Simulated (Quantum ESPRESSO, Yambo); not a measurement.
# Excitons of PbI2 (P-3m1) on ever denser meshes, part 2 of 3

Wanted: excitons and ε₂ of PbI2 (P-3m1), with cost.

Quantum ESPRESSO 7.5 and Yambo 5.3.0; PBE and many-body steps on it, plane waves. Known limits of the many-body steps: not at the basis limit; no spin-orbit coupling in some runs; coarse k mesh; bindings not settled in the k mesh.

So far. Step 4 (Screening and self-energy, 3×3×2 mesh, 220 bands …): The gap on the mesh goes from 2.22 eV to 3.05 eV, a correction of +0.83 eV. Step 5 (Empty states on the mesh, 3×3×2 mesh, 114 bands): On this mesh the gap is 1.436 eV.

## (7) Excitons

Light makes an electron and a hole together. The Bethe-Salpeter equation adds their screened attraction and their exchange, in a window of bands around the gap.

This step: Bethe-Salpeter equation on PBE with a scissors shift with spin-orbit coupling, plane waves, norm-conserving pseudopotentials.

Contents of bse3.in:

```
optics
bss
bse
em1s
dipoles
rim_cut
RandQpts= 1000000
RandGvec= 1 RL
Chimod= "HARTREE"
BSKmod= "SEX"
BSEmod= "resonant"
BSSmod= "d"
BSENGexx= 20 Ry
BSENGBlk= 4 Ry
% BSEQptR
 1 | 1 |
%
% BSEBands
 49 | 58 |
%
% BEnRange
 0 | 4 | eV
%
% BDmRange
 0.1 | 0.1 | eV
%
BEnSteps= 81
% BLongDir
 1 | 0 | 0 |
%
% BndsRnXs
 29 | 114 |
%
NGsBlkXs= 4 Ry
% LongDrXs
 1 | 1 | 1 |
%
% KfnQP_E
 0.828 | 1.0 | 1.0 |
%
WRbsWF
FFTGvecs= 34 Ry
```

The run is started by

```
> OMP_NUM_THREADS=2 mpirun -n 2 yambo -F bse3.in -J bse3 -C bse3 > bse3.log
```

The log of the run:

```text
 Yambo, version 5.3.0

 [02] CORE Variables Setup
 =========================

  [... cell, symmetries and grids as in the set-up ...]

  [02.05] Energies & Occupations
  ==============================

  [X] === General ===
  [X] Electronic Temperature                        :  0.000000  0.000000 [eV K]
  [X] Bosonic    Temperature                        :  0.000000  0.000000 [eV K]
  [X] Finite Temperature mode                       : no
  [X] El. density                                   :  0.44670E+24 [cm-3]
  [X] Fermi Level                                   :  6.124442 [eV]

  [X] === Gaps and Widths ===
  [X] Conduction Band Min                           :  1.435792 [eV]
  [X] Valence Band Max                              :  0.000000 [eV]
  [X] Filled Bands                                  :   56
  [X] Empty Bands                                   :   57  114
  [X] Direct Gap                                    :  1.435792 [eV]
  [X] Direct Gap localized at k                     :  2
  [X] Indirect Gap                                  :  1.435792 [eV]
  [X] Indirect Gap between kpts                     :  2  2
  [X] Last valence band width                       :  0.786716 [eV]
  [X] 1st conduction band width                     :  2.003242 [eV]

 [03] Transferred momenta grid and indexing
 ==========================================

 [BZ sampling] Q-grid is User defined and/or read from the database

 IBZ Q-points                                      :   6
 BZ  Q-points                                      :  18

 K/Q-points units:
 rlu = crystal or reduced units; cc = cartesian coordinates; iku = interal k-units

 Q [1]          [rlu]:  0.000000  0.000000  0.000000
 Q [2]          [rlu]:  0.000000  0.000000 -0.500000
 Q [3]          [rlu]:  0.30842E-17  0.33333       0.0000
 Q [4]          [rlu]:  0.30842E-17  0.33333     -0.50000
 Q [5]          [rlu]:  0.333333  0.333333  0.000000
 Q [6]          [rlu]:  0.333333  0.333333 -0.500000

  [03.01] X + BSE indexes
  =======================

   [03.01.01] Sigma indexes
   ========================

 [04] Coloumb potential Random Integration (RIM)
 ===============================================

  [04.01] RIM initialization
  ==========================

  * Diagonal components only detected *

  8 x (sBL volume)        :  0.130312 [a.u.]
  sBZ random points       :  1000000
  Points outside the sBZ  :   7994252
  RL volume               :  0.293202 [a.u.]
  Integrated volume       :  0.293413 [a.u.]

  [04.02] RIM integrals
  =====================

  Gamma point sphere radius             :  0.091963 [a.u.]
  Points outside the sphere             :   799529
  [Int_sBZ(q=0) 1/q^2]*(Vol_sBZ)^(-1/3) =:  7.706549
                                 should be <:  7.795600

  Summary of Coulomb integrals for non-metallic bands |Q|[au] RIM/Bare

  Q [1] 0.100000E-4 0.988577 * Q [2] 0.238277 1.019281
  Q [3] 0.280958 1.076476 * Q [4] 0.368393 1.046958
  Q [5] 0.486633 1.027045 * Q [6] 0.541837 1.021640

 [05] External/Internal QP corrections
 =====================================

 [QP_apply] Action to be applied: USER defined scissor

  [05.01]  QP corrections report
  ==============================

  [K+QP] === General ===
  [K+QP] Electronic Temperature                     :  0.000000  0.000000 [eV K]
  [K+QP] Bosonic    Temperature                     :  0.000000  0.000000 [eV K]
  [K+QP] Finite Temperature mode                    : no
  [K+QP] El. density                                :  0.44670E+24 [cm-3]
  [K+QP] Fermi Level                                :  0.000000 [eV]

  [K+QP] === Gaps and Widths ===
  [K+QP] Conduction Band Min                        :  2.263792 [eV]
  [K+QP] Valence Band Max                           :  0.000000 [eV]
  [K+QP] Filled Bands                               :   56
  [K+QP] Empty Bands                                :   57  114
  [K+QP] Direct Gap                                 :  2.263792 [eV]
  [K+QP] Direct Gap localized at k                  :  2
[...]

 [11] Game Over & Game summary
```

Numbers from this step:

| Property | Result |
| --- | --- |
| transitions in the window | 288 |
| direct gap of the transition levels | 2.264 eV |
| lowest state | 1.869 eV |
| first strong exciton (over a fiftieth of the strongest listed) | 1.877 eV |
| binding of the lowest state below the direct gap | 0.3952 eV |
| Coulomb term of one mesh cell | 0.4050 eV |

The binding is 0.98 times the screened Coulomb term of one mesh cell (0.41 eV), so it is not shown settled.

The lowest state lies at 1.869 eV, 0.395 eV under the direct gap.

Lines within 3 meV are set at the lowest of them, and the highest group, which the list may cut short, is left out. Exciton lines, with heights relative to the strongest:

| position (eV) | lines merged | strength, relative |
| --- | --- | --- |
| 1.869 | 1 | 0.0 |
| 1.877 | 2 | 100 |
| 1.915 | 1 | 0.0 |
| 2.423 | 2 | 66 |
| 2.429 | 2 | 57 |
| 2.635 | 1 | 0.0 |
| 2.645 | 2 | 0.0 |
| 2.664 | 1 | 0.0 |
| 2.706 | 2 | 0.5 |
| 2.714 | 2 | 0.5 |
| 2.863 | 1 | 0.0 |
| 2.897 | 2 | 94 |
| 2.926 | 2 | 21 |
| 2.931 | 2 | 24 |

Field along x; broadening 0.1 eV; transition window only. Limits: finite bands, cutoff and mesh; coarse k mesh; exciton not shown settled in the k mesh. ε₂ against photon energy; read off at these points:

| photon energy (eV) | BSE | no electron-hole interaction |
| --- | --- | --- |
| 0.00 | 0.0984 | 0.0622 |
| 0.10 | 0.107 | 0.0665 |
| 0.20 | 0.117 | 0.0713 |
| 0.30 | 0.129 | 0.0767 |
| 0.45 | 0.150 | 0.0860 |
| 0.55 | 0.167 | 0.0933 |
| 0.65 | 0.188 | 0.102 |
| 0.75 | 0.214 | 0.111 |
| 0.85 | 0.245 | 0.123 |
| 0.95 | 0.286 | 0.136 |
| 1.10 | 0.371 | 0.161 |
| 1.20 | 0.456 | 0.183 |
| 1.30 | 0.578 | 0.209 |
| 1.40 | 0.769 | 0.244 |
| 1.50 | 1.10 | 0.290 |
| 1.60 | 1.75 | 0.353 |
| 1.75 | 5.07 | 0.509 |
| 1.85 | 11.8 | 0.699 |
| 1.90 | 12.1 | 0.846 |
| 1.95 | 8.70 | 1.06 |
| 2.05 | 4.31 | 1.86 |
| 2.15 | 3.55 | 4.14 |
| 2.25 | 4.94 | 8.96 |
| 2.40 | 15.0 | 3.69 |
| 2.45 | 15.2 | 2.70 |
| 2.50 | 11.0 | 2.21 |
| 2.60 | 5.94 | 2.08 |
| 2.70 | 5.80 | 2.94 |
| 2.80 | 9.97 | 6.02 |
| 2.90 | 19.1 | 7.95 |
| 3.05 | 11.2 | 4.26 |
| 3.15 | 6.54 | 5.81 |
| 3.25 | 5.40 | 9.49 |
| 3.35 | 8.11 | 13.9 |
| 3.45 | 10.4 | 22.1 |
| 3.55 | 6.22 | 12.2 |
| 3.70 | 3.78 | 5.01 |
| 3.80 | 3.92 | 5.07 |
| 3.90 | 3.92 | 8.85 |
| 4.00 | 6.38 | 9.71 |

## (8) Empty states on the mesh, 3×3×4 mesh, 114 bands

This step: Quantum ESPRESSO 7.5; DFT, PBE with spin-orbit coupling, plane waves, norm-conserving pseudopotentials.

Contents of pw.in:

```
&control
  calculation = 'nscf'
  prefix = 'x'
  outdir = 'o'
  pseudo_dir = 'pseudo'
/
&system
  ibrav = 0
  nat = 3
  ntyp = 2
  ecutwfc = 76.0
  nbnd = 114
  force_symmorphic = .true.
  noncolin = .true.
  lspinorb = .true.
/
&electrons
  conv_thr = 1e-9
  electron_maxstep = 80
  diago_full_acc = .true.
  diago_thr_init = 5e-6
/
ATOMIC_SPECIES
  Pb 207.2 Pb.upf
  I 126.9 I.upf
CELL_PARAMETERS angstrom
  4.5550000000 0.0000000000 0.0000000000
  -2.2775000000 3.9447457142 0.0000000000
  0.0000000000 0.0000000000 6.9770000000
ATOMIC_POSITIONS crystal
  Pb 0.0000000000 0.0000000000 0.0000000000
  I 0.3333333333 0.6666666667 0.2650000000
  I 0.6666666667 0.3333333333 0.7350000000
K_POINTS automatic
  3 3 4 0 0 0
```

The run is started by

```
> OMP_NUM_THREADS=1 mpirun -n 4 pw.x -nk 4 -in pw.in > pw.out
```

The log of the run:

```text
[banner, memory and clock lines left out]
Program PWSCF v.7.5 starts

     Atomic positions and unit cell read from directory:
     o/x.save/

     Message from routine setup:
     using ibrav=0 with symmetry is DISCOURAGED, use correct ibrav instead

     G-vector sticks info

     bravais-lattice index     =            0
     lattice parameter (alat)  =       8.6077  a.u.
     unit-cell volume          =     846.0046 (a.u.)^3
     number of atoms/cell      =            3
     number of atomic types    =            2
     number of electrons       =        56.00
[...]
[... 3 further rows ...]
[...]
27.2603  27.2606

          k = 0.0000 0.0000-0.3264 (  9468 PWs)   bands (ev):

  -132.4509-132.4509 -90.8872 -90.8872 -68.5580 -68.5580 -68.5568 -68.5568
[...]
14.8960  14.8960  16.3194  16.3194  16.3319  16.3319  16.5606  16.5606
     [... 3 further rows ...]
    26.6527  26.6527  26.9455  26.9455  27.0231  27.0231  27.6612  27.6612
    27.7598  27.7601

          k = 0.0000 0.3849 0.0000 (  9457 PWs)   bands (ev):

     [... further k-points ...]

     highest occupied, lowest unoccupied level (ev):     6.1244    7.5602

     XML data file, pseudopotentials, collected wavefunctions
```

Elapsed: 52 s, on 4 MPI ranks; peak memory 1 GiB.

This step gave:

```yaml
gap: 1.436 eV
k_of_the_valence_top: 0, 0, -0.5
k_of_the_conduction_bottom: 0, 0, -0.5
least_direct_gap: 1.436 eV
k_points_computed: 10
lowest_point_of_the_top_converged_band_above_the_valence_top: 18.98 eV
```

On this mesh the gap is 1.436 eV.

## (9) Conversion and set-up

This step: Yambo 5.3.0; conversion and set-up on PBE with spin-orbit coupling, plane waves, norm-conserving pseudopotentials.

The run is started by

```
> (cd o/x.save; p2y > p2y.log; mv SAVE ../..); yambo > setup.log
```

The log of the run:

```text
 Yambo, version 5.3.0

 [02] CORE Variables Setup
 =========================

  [02.01] Unit cells
  ==================

  Cell kind             :  HCP
  Atoms in the cell     :  Pb  I
  number of Pb atoms    :  1
  number of I  atoms    :  2

  List of atomic masses
  Mass of Pb    :  207.2000
  Mass of I     :  126.9000

  List of atomic coordinates    : [cc]
  Pb1       :  0.000000  0.000000  0.000000  order 1
  I1       : -0.43039E-09   4.9697       3.4939      order 2
  I2       :  4.303851  2.484830  9.690695  order 3

[...]
IBZ Q-points                                      :  10
 BZ  Q-points                                      :   36

 K/Q-points units:
 rlu = crystal or reduced units; cc = cartesian coordinates; iku = interal k-units

 Q [ 1]         [rlu]:  0.000000  0.000000  0.000000
 Q [ 2]         [rlu]:  0.000000  0.000000  0.250000
 Q [ 3]         [rlu]:  0.000000  0.000000 -0.500000
[...]
Q [ 8]         [rlu]:  0.333333  0.333333  0.250000
 Q [ 9]         [rlu]:  0.333333  0.333333 -0.500000
 Q [10]         [rlu]:  0.30842E-17  0.33333     -0.25000

  [03.01] X indexes
  =================

   [03.01.01] Sigma indexes
   ========================

 [06] Game Over & Game summary
```

## (10) k mesh (3×3×4)

This step: Bethe-Salpeter equation on PBE with a scissors shift with spin-orbit coupling, plane waves, norm-conserving pseudopotentials.

bse5.in is the same as bse3.in of step 7.

The run is started by

```
> OMP_NUM_THREADS=2 mpirun -n 2 yambo -F bse5.in -J bse5 -C bse5 > bse5.log
```

The log of the run:

```text
 Yambo, version 5.3.0

 [02] CORE Variables Setup
 =========================

  [... cell, symmetries and grids as in the set-up ...]

  [02.05] Energies & Occupations
  ==============================

  [X] === General ===
  [X] Electronic Temperature                        :  0.000000  0.000000 [eV K]
  [X] Bosonic    Temperature                        :  0.000000  0.000000 [eV K]
  [X] Finite Temperature mode                       : no
  [X] El. density                                   :  0.44670E+24 [cm-3]
  [X] Fermi Level                                   :  6.124442 [eV]

  [X] === Gaps and Widths ===
  [X] Conduction Band Min                           :  1.435792 [eV]
  [X] Valence Band Max                              :  0.000000 [eV]
  [X] Filled Bands                                  :   56
  [X] Empty Bands                                   :   57  114
  [X] Direct Gap                                    :  1.435792 [eV]
  [X] Direct Gap localized at k                     :  3
  [X] Indirect Gap                                  :  1.435792 [eV]
  [X] Indirect Gap between kpts                     :  3  3
  [X] Last valence band width                       :  0.786716 [eV]
  [X] 1st conduction band width                     :  2.003242 [eV]

 [03] Transferred momenta grid and indexing
 ==========================================

 [BZ sampling] Q-grid is User defined and/or read from the database

 IBZ Q-points                                      :  10
 BZ  Q-points                                      :   36

 K/Q-points units:
 rlu = crystal or reduced units; cc = cartesian coordinates; iku = interal k-units

 Q [ 1]         [rlu]:  0.000000  0.000000  0.000000
 Q [ 2]         [rlu]:  0.000000  0.000000  0.250000
[...]
Global Gauge                                     : length
  X matrix size                                    :  123
  X band range                                     :   29  114
  X e/h energy range                               : -1.000000 -1.000000 [eV]
  X Time ordering                                  : T
  X Hxc Kernel                                     : HARTREE
  X Drude frequency                                :  0.000000  0.000000
  X poles                                          :  100.0000 [o/o]
  RL vectors in the sum                            :  2815
  [r,Vnl] included                                 : yes
  Field direction                                  :  0.577350E-5  0.577350E-5  0.577350E-5
  BZ energy Double Grid                            : no
  BZ energy DbGd points                            : 0
  BZ Q point size factor                           : -1.000000
  X Optical Averaged directions                    : none

 [08] Bethe Salpeter Equation driver
 ===================================

  [08.01] Bethe Salpeter Equation @q1
  ===================================

   [08.01.01] Transition pre-analysis @q1
   ======================================

   [08.01.02] Transition Groups build-up @q1
   =========================================

   [BSK] Transition groups (total):  20
   [BSK] Size (resonant):   576
   [BSK]         (total):   576
   [BSK] N. of matrices :  1

   [08.01.03] Loading Dipoles @q1
   ==============================

   [08.01.04] Independent Particles properties @q1
   ===============================================

   ==========================================================

   [BSE] Exchange components :  1279
   [BSE] Correlation components :   123   615

    [08.01.05.01] Screened interaction header I/O
    =============================================

    [08.01.05.02] Main kernel loop
    ==============================

    [08.01.05.03] Wave-Function Phases
    ==================================

    [BSE] WF phases found       :  34.16667 [o/o]

   [08.01.06] BSE solver(s) @q1
   ============================

   [08.01.07] Diago Solver @q1
   ===========================

 [11] Game Over & Game summary
```

Numbers from this step:

- transitions in the window: 576
- direct gap of the transition levels: 2.264 eV
- lowest state: 1.879 eV
- first strong exciton (over a fiftieth of the strongest listed): 1.887 eV
- binding of the lowest state below the direct gap: 0.3852 eV
- Coulomb term of one mesh cell: 0.3383 eV

The binding is 1.1 times the screened Coulomb term of one mesh cell (0.34 eV), so it is not shown settled.

The lowest state lies at 1.879 eV, 0.385 eV under the direct gap.

(Part 2 of 3 ends here.)

[Paths, hosts, dates, memory and timing lines, banners, echoed tables and standing remarks are left out of the program output.]

[Logs are printed without paths, hosts, clocks, repeated set-up lines and the standing remarks that a program may print on its own settings, such as how far it seeks lower states.]

[Runs of the session that timed out or met a known fault of the program may be left out.]

[Hosts, paths, dates, database ids (printed as entryN), source tags and the programs' standing remarks are cut or masked in the printed files.]
